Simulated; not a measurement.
An input for the program (LiBH4 (Ama2)):

```yaml
crystal:
  lattice:
    - [6.395167, 0.0, 0.0]
    - [0.0, 2.815843, 2.789496]
    - [0.0, -2.815843, 2.789496]
  atoms:
    - { symbol: Li, position: [0.5, 0.005481, 0.005481] }
    - { symbol: Li, position: [0.0, 0.005481, 0.005481] }
    - { symbol: B, position: [0.75, 0.514749, 0.981264] }
    - { symbol: B, position: [0.25, 0.981264, 0.514749] }
    - { symbol: H, position: [0.594836, 0.52733, 0.163225] }
    - { symbol: H, position: [0.405164, 0.163225, 0.52733] }
    - { symbol: H, position: [0.905164, 0.52733, 0.163225] }
    - { symbol: H, position: [0.094836, 0.163225, 0.52733] }
    - { symbol: H, position: [0.75, 0.738911, 0.773245] }
    - { symbol: H, position: [0.25, 0.773245, 0.738911] }
    - { symbol: H, position: [0.75, 0.256414, 0.810946] }
    - { symbol: H, position: [0.25, 0.810946, 0.256414] }
kpoints:
  mp_grid: { grid: [2, 4, 4] }
  band_path:
    path:
      - [0.0, 0.0, 0.0]
      - [0.0, 0.5, -0.5]
      - [0.0, 0.5046564634, -0.4953435366]
      - [0.0, 0.4953435366, 0.4953435366]
      - [0.5, 0.0, 0.0]
      - [0.5, 0.4953435366, 0.4953435366]
      - [0.5, 0.5046564634, -0.4953435366]
      - [0.5, 0.5, -0.5]
      - [0.0, 0.0, 0.3333333333]
    npoints: 1
hamiltonian:
  xc: pbe0
scf:
  occupations: { method: fixed }
  n_extra_bands: 8
output:
  eigenvalues: true
```

```sh
dft run input.yaml --threads 3 --pin off --max-ram 64512MiB --backend cuda --events-out ev --progress --plain --runs-dir out --devices 1 --max-vram 24GiB  # rebuilt from the run's record
```

Question: Estimate wall time and host memory on 1 × NVIDIA H100 80GB HBM3 (shared by 3 runs) with 3 threads of AMD EPYC 7R13 (Zen 3), shared host.

It took 21 s; on shared hardware allow 11 s to 42 s. Peak host memory was 1.2 GiB. The sizes that set the cost: 1981 plane waves a state, 14 irreducible k points and 9 SCF cycles.

Exact exchange couples every pair of k points and filled bands, so it costs far more than a semilocal run.

[Paths, hosts, dates, memory and timing lines, banners, echoed tables and standing remarks are left out of the program output.]

[Logs are printed without paths, hosts, clocks, repeated set-up lines and the standing remarks that a program may print on its own settings, such as how far it seeks lower states.]

[Runs of the session that timed out or met a known fault of the program may be left out.]

[Cells called generated may have been cut or substituted from an entry of the Crystallography Open Database or the Materials Project.]

[Hosts, paths, dates, database ids (printed as entryN), source tags and the programs' standing remarks are cut or masked in the printed files.]
